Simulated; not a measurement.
Entries from a set of simulations; values are calculated unless marked as measured.

Dielectric function and optical constants of SnSe. The structure is orthorhombic, space group Pnma (No. 62). Conventional cell: a = 11.420 Å, b = 4.190 Å, c = 4.460 Å, α = 90.00°, β = 90.00°, γ = 90.00°. Nearest to Sn lie 5 Se at 2.69 to 3.32 Å. Nearest to Se lie 5 Sn at 2.69 to 3.32 Å. Farther neighbours and most contacts between anions are not listed. The calculation used DFT, PBE, plane-wave PAW, default files, scalar-relativistic, independent-particle optical response without local fields, with response mesh 4×6×6, line width 0.1 eV, cutoff 420 eV, fixed occupations. The electronic dielectric constant ε∞, mean over x, y and z (by symmetry where fewer were run) (independent particles) is 21.3 and the absorption onset, first axis (α over 10⁴ cm⁻¹, or the direct gap if that lies higher) is 1.12 eV. The main peak of Im epsilon, first axis is 1.95 eV. The centre of weight of the strongest loss peak in the window, first axis is 16.2 eV and the photocurrent from vertical transitions in a film 500 nm thick on a perfect mirror (two passes), AM1.5G, no front reflection, all carriers collected is 55.8 mA/cm². It took 1 run, 6.8 min in all on 4 threads of Arm Neoverse V1, shared host (the runs of this entry). At this level (PBE, independent particles) SnSe has a mean ε∞ = 21.3 and n = 4.55 at 1550 nm (E ∥ x); absorption sets in near 1.1 eV, and Im ε peaks at 1.9 eV (E ∥ x). The absorption coefficient passes 10⁴ cm⁻¹ only at 1.12 eV, 0.41 eV above the least direct gap: the lowest transitions are weak or forbidden for this polarisation, or few states take part. The database entry behind the starting cell differs from later determinations by our own check (an axis about 0.9 % long against later determinations). Excitons and phonon-assisted transitions are missing, and so are local fields; PBE gaps are as a rule too small, which pulls the onset down and ε∞ up. Distinct maxima of Im ε, read by a parabola through the highest points, lie at 1.95 eV (25), 3.15 eV (21) and 6.71 eV (4.4) for E ∥ x. Spin-orbit coupling is left out although heavy atoms are present.

```xyz
8
Lattice="11.4200 0.0000 0.0000 0.0000 4.1900 0.0000 0.0000 0.0000 4.4600" Properties=species:S:1:pos:R:3 pbc="T T T"
Sn   10.0153    3.1425    4.0541
Sn    7.1147    1.0475    1.8241
Sn    4.3053    3.1425    2.6359
Sn    1.4047    1.0475    0.4059
Se    7.3431    3.1425    4.3886
Se    9.7869    1.0475    2.1586
Se    1.6331    3.1425    2.3014
Se    4.0769    1.0475    0.0714
```

[Logs are printed without paths, hosts, clocks, repeated set-up lines and the standing remarks that a program may print on its own settings, such as how far it seeks lower states.]

[Hosts, paths, dates, database ids (printed as entryN), source tags and the programs' standing remarks are cut or masked in the printed files.]
